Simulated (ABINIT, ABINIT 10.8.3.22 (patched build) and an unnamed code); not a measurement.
**Excitons of LiH (Fm-3m): kernels and approximations**

Aim: the absorption spectrum of LiH (Fm-3m) with electron-hole interaction, and what each part of the kernel does.

Method: PBE and many-body steps on it, plane waves, in ABINIT 10.8.3.22 (patched build) and the unnamed code.

Most raw output is cut from this account.

The database entry behind the starting cell differs from later determinations by our own check (the deuteride, about 0.2 % short), so it need not match the best structure at ambient conditions.

## Step 1: Starting point

Symmetry: Fm-3m, No. 225, cubic system. The conventional cell has a = 4.074 Å, b = 4.074 Å, c = 4.074 Å, α = 90.00°, β = 90.00°, γ = 90.00°. Li has 6 H at 2.04 Å nearest. Nearest to H lie 6 Li at 2.04 Å. Farther neighbours are not listed.

The cell and positions come from the Crystallography Open Database and are kept as given unless a step says otherwise.

## Step 2: Empty states on the mesh, 6×6×6 mesh, 38 bands

This step: ABINIT 10.8.3.22 (patched build); DFT, PBE, plane waves, norm-conserving pseudopotentials.

The sums over transitions need many empty states on a uniform mesh; this step solves for them.

Input file run.abi:

```
acell 3*1.0 Angstrom
rprim 
  0.000000000000 2.036750000000 2.036750000000
  2.036750000000 -0.000000000000 2.036750000000
  2.036750000000 2.036750000000 -0.000000000000
ntypat 2
znucl 3 1
natom 2
typat 1 2
xred 
  0.000000000000 0.000000000000 0.000000000000
  0.500000000000 0.500000000000 0.500000000000
pp_dirpath "pseudos"
pseudos "Li.upf, H.upf"
ecut 33
ngkpt 6 6 6
nshiftk 1
shiftk 0 0 0
kptopt 1
chksymbreak 0
iscf -2
irdden 1
istwfk *1
nband 38
nbdbuf 4
tolwfr 1e-09
nstep 60
prtvol 0
indata_prefix "in"
outdata_prefix "out"
tmpdata_prefix "tmp"
```

Started as:

```sh
$ abinit run.abi > log
```

This step gave:

- gap: 3.022 eV
- k of the valence top: 0.5, 0.5, 0
- k of the conduction bottom: 0.5, 0.5, 0
- least direct gap: 3.022 eV
- k points computed: 16
- lowest point of the top converged band, above the valence top: 73.8909 eV

On this mesh the gap is 3.022 eV.

The density comes from a self-consistent run that is not shown.

## Step 3: Screening, 6×6×6 mesh, 34 bands, screening to 119.7 eV

The RPA dielectric matrix is built and inverted for each q.

This step: RPA screening on PBE, plane waves, norm-conserving pseudopotentials.

Edit run.abi of step 2 so:

```diff
@@ -20,10 +20,11 @@
 chksymbreak 0
-iscf -2
-irdden 1
 istwfk *1
-nband 38
-nbdbuf 4
-tolwfr 1e-09
-nstep 60
-prtvol 0
+occopt 1
+irdwfk 1
+optdriver 3
+nband 34
+ecuteps 4.4
+inclvkb 2
+awtr 1
+symchi 1
 indata_prefix "in"
```

Started as:

```sh
$ abinit run.abi > log
```

Numbers from this step:

| Property | Result |
| --- | --- |
| ε∞ with local fields, on this mesh, along the program's q direction | 4.183 |
| the same without local fields | 4.586 |
| plasma frequency | 18.07 eV |
| plane waves in the screening matrix | 59 |

Local fields lower ε∞ by 9 %.

## Step 4: Self-energy, 6×6×6 mesh, 34 bands, screening to 119.7 eV

The self-energy is evaluated for the states that the input lists, and the levels follow from it, in one-shot runs by the linearised quasiparticle equation.

This step: G0W0 on PBE, plane waves, norm-conserving pseudopotentials.

Edit run.abi of step 3 so:

```diff
@@ -23,8 +23,17 @@
 irdwfk 1
-optdriver 3
+optdriver 4
 nband 34
+gwcalctyp 0
+ecutsigx 33
+symsigma 1
+nkptgw 2
+kptgw 
+  0.5000000000 0.5000000000 0.0000000000
+  0.0000000000 0.0000000000 0.0000000000
+bdgw 
+  1 5
+  1 6
 ecuteps 4.4
-inclvkb 2
-awtr 1
-symchi 1
+irdscr 1
+ppmodel 1
 indata_prefix "in"
```

Started as:

```sh
$ abinit run.abi > log
```

This step gave:

```
G0W0 gap on the points computed              : 4.835 eV
starting gap on the mesh                     : 3.022 eV
k of the valence top                         : 0.5, 0.5, 0
k of the conduction bottom                   : 0.5, 0.5, 0
least direct G0W0 gap on the computed points : 4.835 eV
```

The gap on the mesh goes from 3.02 eV to 4.83 eV, a correction of +1.81 eV.

The gap opens by 1.813 eV; the next steps shift the empty bands rigidly by 1.813 eV.

## Step 5: Excitons

Optical absorption needs the electron-hole interaction, solved here in a basis of vertical transitions on the mesh.

This step: Bethe-Salpeter equation on PBE with a scissors shift, plane waves, norm-conserving pseudopotentials.

Edit run.abi of step 4 so:

```diff
@@ -23,17 +23,17 @@
 irdwfk 1
-optdriver 4
-nband 34
-gwcalctyp 0
-ecutsigx 33
-symsigma 1
-nkptgw 2
-kptgw 
-  0.5000000000 0.5000000000 0.0000000000
-  0.0000000000 0.0000000000 0.0000000000
-bdgw 
-  1 5
-  1 6
-ecuteps 4.4
+optdriver 99
+bs_calctype 1
+mbpt_sciss 1.813 eV
+bs_loband 1
+nband 4
+bs_exchange_term 1
+bs_coulomb_term 11
+bs_coupling 0
+bs_algorithm 1
+bs_freq_mesh 0 11 0.1 eV
+zcut 0.15 eV
+ecuteps 4
+ecutwfn 16.5
+inclvkb 2
 irdscr 1
-ppmodel 1
 indata_prefix "in"
```

Started as:

```sh
$ abinit run.abi > log
```

Numbers from this step:

| Quantity | Value |
| --- | --- |
| direct gap of the transition levels | 4.835 eV |
| transitions in the window | 864 |
| first strong exciton (over a fiftieth of the strongest listed) | 4.190 eV |
| lowest state | 4.190 eV |
| binding of the lowest state below the direct gap | 0.6452 eV |
| Coulomb term of one mesh cell | 0.6350 eV |

The binding is 1.0 times the screened Coulomb term of one mesh cell (0.63 eV), so it is not shown settled.

The lowest state lies at 4.190 eV, 0.645 eV under the direct gap.

Lines within 3 meV are set at the lowest of them, and the highest group, which the list may cut short, is left out. Exciton lines, with heights relative to the strongest:

```tsv
position (eV)	lines merged	oscillator strength, relative
4.190	2	70
4.203	1	25
5.302	2	36
5.317	1	13
5.338	1	0.4
5.342	1	2.1
5.349	1	1.5
5.353	3	100
5.369	2	0.0
5.374	1	0.0
```

The ε₂ has structure finer than the step of the table below, so its rows give means over 0.25 eV, whole bins alone (the curve runs from 0 to 10.9 eV). Peaks (eV: height): BSE 4.200: 7.22, 5.300: 10.7, 7.300: 12.1, 8.300: 8.03, 9.200: 4.67; no electron-hole interaction 4.800: 5.94, 6.000: 11.2, 7.900: 13.4, 9.100: 9.79, 9.900: 4.54, 10.500: 4.12; Kohn-Sham, no shift 3.000: 6.12, 4.200: 10.9, 6.100: 13.6, 7.300: 9.68, 8.000: 4.57, 8.700: 3.97.

Mean over the three Cartesian directions of q; broadening 0.15 eV; transition window only. Limits: finite bands, cutoff and mesh; exciton not shown settled in the k mesh. Table of ε₂ by photon energy; means over each step:

```tsv
photon energy (eV)	BSE	no electron-hole interaction	Kohn-Sham, no shift
0.25	0.00594	0.004	0.0118
0.50	0.0121	0.00804	0.0243
0.75	0.0185	0.0123	0.0381
1.00	0.0255	0.0168	0.0544
1.25	0.0334	0.0217	0.0747
1.50	0.0424	0.0271	0.102
1.75	0.0531	0.0332	0.141
2.00	0.0662	0.0403	0.204
2.25	0.0830	0.0487	0.324
2.50	0.105	0.0589	0.627
2.75	0.137	0.0718	1.85
3.00	0.186	0.0886	4.90
3.25	0.270	0.112	2.55
3.50	0.446	0.145	1.26
3.75	0.948	0.199	1.83
4.00	3.26	0.298	6.00
4.25	5.47	0.526	8.06
4.50	2.07	1.35	2.52
4.75	1.36	4.40	1.16
5.00	2.57	3.39	1.01
5.25	8.01	1.35	1.45
5.50	6.15	1.54	3.78
5.75	1.91	4.40	7.54
6.00	1.18	8.98	10.7
6.25	1.37	3.43	8.74
6.50	3.10	1.33	2.96
6.75	6.82	0.999	2.24
7.00	7.94	1.27	4.73
7.25	11.0	2.83	8.29
7.50	6.28	7.01	4.37
7.75	2.57	9.50	2.51
8.00	3.35	10.5	4.07
8.25	7.09	3.73	2.88
8.50	6.62	2.17	2.87
8.75	2.83	3.76	3.14
9.00	2.78	7.84	1.95
9.25	4.19	5.72	1.84
9.50	2.59	2.51	1.68
9.75	3.01	3.73	2.27
10.00	2.02	3.39	1.99
10.25	1.32	2.52	1.21
10.50	1.17	3.49	0.968
10.75	1.96	1.99	0.755
```

## Step 6: Triplet (no exchange term)

Edit run.abi of step 5 so:

```diff
@@ -28,3 +28,3 @@
 nband 4
-bs_exchange_term 1
+bs_exchange_term 0
 bs_coulomb_term 11
@@ -32,3 +32,3 @@
 bs_algorithm 1
-bs_freq_mesh 0 11 0.1 eV
+bs_freq_mesh 0 9 0.05 eV
 zcut 0.15 eV
```

Started as:

```sh
$ abinit run.abi > log
```

The lowest triplet lies at 4.177 eV; without spin-orbit coupling triplets are dark, so no spectrum is read.

## Step 7: Beyond Tamm-Dancoff

Edit run.abi of step 6 so:

```diff
@@ -28,5 +28,5 @@
 nband 4
-bs_exchange_term 0
+bs_exchange_term 1
 bs_coulomb_term 11
-bs_coupling 0
+bs_coupling 1
 bs_algorithm 1
```

Started as:

```sh
$ abinit run.abi > log
```

Numbers from this step:

```yaml
direct_gap_of_the_transition_levels: 4.835 eV
transitions_in_the_window: 864
lowest_state: 4.19 eV
binding_of_the_lowest_state_below_the_direct_gap: 0.6450 eV
coulomb_term_of_one_mesh_cell: 0.6350 eV
```

The binding is 1.0 times the screened Coulomb term of one mesh cell (0.63 eV), so it is not shown settled.

The lowest state lies at 4.190 eV, 0.645 eV under the direct gap.

## Step 8: RPA with local fields (no direct term)

Edit run.abi of step 7 so:

```diff
@@ -29,6 +29,6 @@
 bs_exchange_term 1
-bs_coulomb_term 11
-bs_coupling 1
-bs_algorithm 1
-bs_freq_mesh 0 9 0.05 eV
+bs_coulomb_term 0
+bs_coupling 0
+bs_algorithm 2
+bs_freq_mesh 0 11 0.1 eV
 zcut 0.15 eV
@@ -38,2 +38,4 @@
 irdscr 1
+bs_haydock_niter 300
+bs_haydock_tol -0.02 0
 indata_prefix "in"
```

Started as:

```sh
$ abinit run.abi > log
```

Numbers from this step:

* direct gap of the transition levels: 4.835 eV
* transitions in the window: 864

## Step 9: Dielectric constant by perturbation theory

This step: unnamed code; DFT, PBE, linear response to an electric field, plane waves, PAW.

ε∞ sets how strongly the crystal screens. Perturbation theory gives it with local fields and without a sum over empty bands.

Input file input.yaml:

```yaml
crystal:
  lattice:
    - [0.0, 2.03675, 2.03675]
    - [2.03675, 0.0, 2.03675]
    - [2.03675, 2.03675, 0.0]
  atoms:
    - { symbol: Li, position: [0.0, 0.0, 0.0] }
    - { symbol: H, position: [0.5, 0.5, 0.5] }
kpoints:
  mp_grid: { grid: [10, 10, 10] }
hamiltonian:
  xc: pbe
scf:
  occupations: { method: fixed }
dielectric: {}
```

Started as:

```sh
$ dft run input.yaml --threads 1 --pin off --max-ram 1382MiB --backend cpu --events-out ev --progress --plain --runs-dir out
```

It took 5.7 s on 1 thread; peak memory 0.31 GiB.

The field response gives a mean ε∞ of 4.30, which the model screening below takes as its input.

## Step 10: Model screening

This step: ABINIT 10.8.3.22 (patched build); Bethe-Salpeter equation on PBE with a scissors shift, plane waves, norm-conserving pseudopotentials.

Edit run.abi of step 8 so:

```diff
@@ -29,3 +29,3 @@
 bs_exchange_term 1
-bs_coulomb_term 0
+bs_coulomb_term 21
 bs_coupling 0
@@ -37,3 +37,4 @@
 inclvkb 2
-irdscr 1
+mdf_epsinf 4.3
+irdden 1
 bs_haydock_niter 300
```

Started as:

```sh
$ abinit run.abi > log
```

This step gave:

```
direct gap of the transition levels : 4.835 eV
transitions in the window           : 864
Coulomb term of one mesh cell       : 0.6183 eV
```

## Step 11: Empty states on the mesh, 8×8×8 mesh, 16 bands

This step: DFT, PBE, plane waves, norm-conserving pseudopotentials.

Input file run.abi:

```
acell 3*1.0 Angstrom
rprim 
  0.000000000000 2.036750000000 2.036750000000
  2.036750000000 -0.000000000000 2.036750000000
  2.036750000000 2.036750000000 -0.000000000000
ntypat 2
znucl 3 1
natom 2
typat 1 2
xred 
  0.000000000000 0.000000000000 0.000000000000
  0.500000000000 0.500000000000 0.500000000000
pp_dirpath "pseudos"
pseudos "Li.upf, H.upf"
ecut 33
ngkpt 8 8 8
nshiftk 1
shiftk 0.11 0.21 0.31
kptopt 3
chksymbreak 0
iscf -2
irdden 1
istwfk *1
nband 16
nbdbuf 4
tolwfr 1e-09
nstep 60
prtvol 0
indata_prefix "in"
outdata_prefix "out"
tmpdata_prefix "tmp"
```

Started as:

```sh
$ abinit run.abi > log
```

This step gave:

- gap: 3.059 eV
- k of the valence top: -0.4862, -0.4737, 0.0388
- k of the conduction bottom: -0.4862, -0.4737, 0.0388
- least direct gap: 3.059 eV
- k points computed: 512
- lowest point of the top converged band, above the valence top: 26.74 eV

On this mesh the gap is 3.059 eV.

## Step 12: Denser, shifted k mesh (8×8×8)

This step: Bethe-Salpeter equation on PBE with a scissors shift, plane waves, norm-conserving pseudopotentials.

Edit run.abi of step 11 so:

```diff
@@ -20,10 +20,23 @@
 chksymbreak 0
-iscf -2
+istwfk *1
+occopt 1
+irdwfk 1
+optdriver 99
+bs_calctype 1
+mbpt_sciss 1.813 eV
+bs_loband 1
+nband 4
+bs_exchange_term 1
+bs_coulomb_term 21
+bs_coupling 0
+bs_algorithm 2
+bs_freq_mesh 0 11 0.1 eV
+zcut 0.15 eV
+ecuteps 3
+ecutwfn 16.5
+inclvkb 2
+mdf_epsinf 4.3
 irdden 1
-istwfk *1
-nband 16
-nbdbuf 4
-tolwfr 1e-09
-nstep 60
-prtvol 0
+bs_haydock_niter 300
+bs_haydock_tol -0.02 0
 indata_prefix "in"
```

Started as:

```sh
$ abinit run.abi > log
```

This step gave:

```
direct gap of the transition levels : 4.872 eV
transitions in the window           : 2048
Coulomb term of one mesh cell       : 0.4638 eV
```

## Step 13: Empty states on the mesh, 10×10×10 mesh, 16 bands

This step: DFT, PBE, plane waves, norm-conserving pseudopotentials.

Input file run.abi:

```
acell 3*1.0 Angstrom
rprim 
  0.000000000000 2.036750000000 2.036750000000
  2.036750000000 -0.000000000000 2.036750000000
  2.036750000000 2.036750000000 -0.000000000000
ntypat 2
znucl 3 1
natom 2
typat 1 2
xred 
  0.000000000000 0.000000000000 0.000000000000
  0.500000000000 0.500000000000 0.500000000000
pp_dirpath "pseudos"
pseudos "Li.upf, H.upf"
ecut 33
ngkpt 10 10 10
nshiftk 1
shiftk 0.11 0.21 0.31
kptopt 3
chksymbreak 0
iscf -2
irdden 1
istwfk *1
nband 16
nbdbuf 4
tolwfr 1e-09
nstep 60
prtvol 0
indata_prefix "in"
outdata_prefix "out"
tmpdata_prefix "tmp"
```

Started as:

```sh
$ abinit run.abi > log
```

This step gave:

```yaml
gap: 3.046 eV
k_of_the_valence_top: -0.489, -0.479, 0.031
k_of_the_conduction_bottom: -0.489, -0.479, 0.031
least_direct_gap: 3.046 eV
k_points_computed: 1000
lowest_point_of_the_top_converged_band_above_the_valence_top: 26.54 eV
```

On this mesh the gap is 3.046 eV.

## Step 14: Denser, shifted k mesh (10×10×10)

This step: Bethe-Salpeter equation on PBE with a scissors shift, plane waves, norm-conserving pseudopotentials.

Edit run.abi of step 13 so:

```diff
@@ -20,10 +20,23 @@
 chksymbreak 0
-iscf -2
+istwfk *1
+occopt 1
+irdwfk 1
+optdriver 99
+bs_calctype 1
+mbpt_sciss 1.813 eV
+bs_loband 1
+nband 4
+bs_exchange_term 1
+bs_coulomb_term 21
+bs_coupling 0
+bs_algorithm 2
+bs_freq_mesh 0 11 0.1 eV
+zcut 0.15 eV
+ecuteps 3
+ecutwfn 16.5
+inclvkb 2
+mdf_epsinf 4.3
 irdden 1
-istwfk *1
-nband 16
-nbdbuf 4
-tolwfr 1e-09
-nstep 60
-prtvol 0
+bs_haydock_niter 300
+bs_haydock_tol -0.02 0
 indata_prefix "in"
```

Started as:

```sh
$ abinit run.abi > log
```

Numbers from this step:

| Property | Result |
| --- | --- |
| direct gap of the transition levels | 4.859 eV |
| transitions in the window | 4000 |
| Coulomb term of one mesh cell | 0.3710 eV |

## Step 15: Window without empty bands

Edit run.abi of step 14 so:

```diff
@@ -15,6 +15,6 @@
 ecut 33
-ngkpt 10 10 10
+ngkpt 6 6 6
 nshiftk 1
-shiftk 0.11 0.21 0.31
-kptopt 3
+shiftk 0 0 0
+kptopt 1
 chksymbreak 0
@@ -27,16 +27,13 @@
 bs_loband 1
-nband 4
+nband 2
 bs_exchange_term 1
-bs_coulomb_term 21
+bs_coulomb_term 11
 bs_coupling 0
-bs_algorithm 2
-bs_freq_mesh 0 11 0.1 eV
+bs_algorithm 1
+bs_freq_mesh 0 8 0.05 eV
 zcut 0.15 eV
-ecuteps 3
+ecuteps 4
 ecutwfn 16.5
 inclvkb 2
-mdf_epsinf 4.3
-irdden 1
-bs_haydock_niter 300
-bs_haydock_tol -0.02 0
+irdscr 1
 indata_prefix "in"
```

Started as:

```sh
$ abinit run.abi > log
```

The run stopped with an error.

The program's words: BSp%nbnds cannot be smaller than homo while BSp%nbnds = 2 and Dtset%nelect =     4.00

The fault put into this input: window without empty bands.

## Step 16: The runs together

```tsv
run	mesh	transitions	broadening (eV)	direct gap (eV)	lowest state (eV)	binding (eV)	mesh cell's term (eV)	tallest peak (eV)	height
excitons	6×6×6	864	0.15	4.835	4.190	0.645	0.635	7.30	12.1
triplet (no exchange term)	6×6×6	864	0.15	4.835	4.177	0.658	0.635	-	-
beyond Tamm-Dancoff	6×6×6	864	0.15	4.835	4.190	0.645	0.635	7.30	11.9
RPA with local fields (no direct term)	6×6×6	864	0.15	4.835	-	-	-	8.00	13.1
model screening	6×6×6	864	0.15	4.835	-	-	0.618	7.30	12.5
denser, shifted k mesh (8×8×8)	8×8×8	2048	0.15	4.872	-	-	0.464	5.10	8.40
denser, shifted k mesh (10×10×10)	10×10×10	4000	0.15	4.859	-	-	0.371	4.90	7.85
```

## Step 17: Summary of results

```
excitons                               : lowest state 4.190 eV (not settled in the k mesh)
triplet (no exchange term)             : lowest state 4.177 eV (not settled in the k mesh)
beyond Tamm-Dancoff                    : lowest state 4.190 eV (not settled in the k mesh)
RPA with local fields (no direct term) : tallest peak 8.0 eV
model screening                        : tallest peak 7.3 eV
denser, shifted k mesh (8×8×8)         : tallest peak 5.1 eV
denser, shifted k mesh (10×10×10)      : tallest peak 4.9 eV
```

In words: On the 6×6×6 mesh the lowest exciton lies at 4.190 eV, 0.645 eV below the direct gap; one cell of the mesh carries a screened Coulomb term of 0.63 eV, so this binding is not shown settled. Triplet (no exchange term), against «excitons (6×6×6)»: the lowest state moves by −0.013 eV (keys changed: bs_exchange_term and bs_freq_mesh). Triplets are dark. Beyond Tamm-Dancoff, against «excitons (6×6×6)»: the lowest state stays within 0.01 eV (keys changed: bs_coupling and bs_freq_mesh). RPA with local fields (no direct term), against «excitons (6×6×6)»: the tallest peak goes from 7.30 eV to 8.00 eV (keys changed: bs_coulomb_term, bs_algorithm, bs_haydock_niter and bs_haydock_tol). Model screening, against «excitons (6×6×6)»: the tallest peak stays (keys changed: bs_coulomb_term, bs_algorithm, irdscr, mdf_epsinf, irdden, bs_haydock_niter and bs_haydock_tol). Denser, shifted k mesh (8×8×8), against «model screening (6×6×6)»: the tallest peak goes from 7.30 eV to 5.10 eV (keys changed: ngkpt, shiftk, kptopt and ecuteps). Denser, shifted k mesh (10×10×10), against «denser, shifted k mesh (8×8×8)»: the tallest peak goes from 5.10 eV to 4.90 eV (keys changed: ngkpt). For «beyond Tamm-Dancoff» the program prints the energy to 0.01 eV alone, so further digits and smaller shifts mean nothing. Lines within a few meV of each other can be one level split by numerical noise, or distinct levels. Screening is static and electronic alone, and only transitions inside the band window count.

[Paths, hosts, dates, memory and timing lines, banners, echoed tables and standing remarks are left out of the program output.]

[Logs are printed without paths, hosts, clocks, repeated set-up lines and the standing remarks that a program may print on its own settings, such as how far it seeks lower states.]

[Runs of the session that timed out or met a known fault of the program may be left out.]

[Hosts, paths, dates, database ids (printed as entryN), source tags and the programs' standing remarks are cut or masked in the printed files.]

[G0W0 gaps are taken among the corrected bands and points alone; a level outside them can change the order at an edge.]

[Where the unnamed code stands beside ABINIT at settings called matched, ABINIT's density can come from a denser mesh and the files from another edition; pairs whose starting gaps differed by over 0.03 eV were left out, so agreement reads better than it is.]
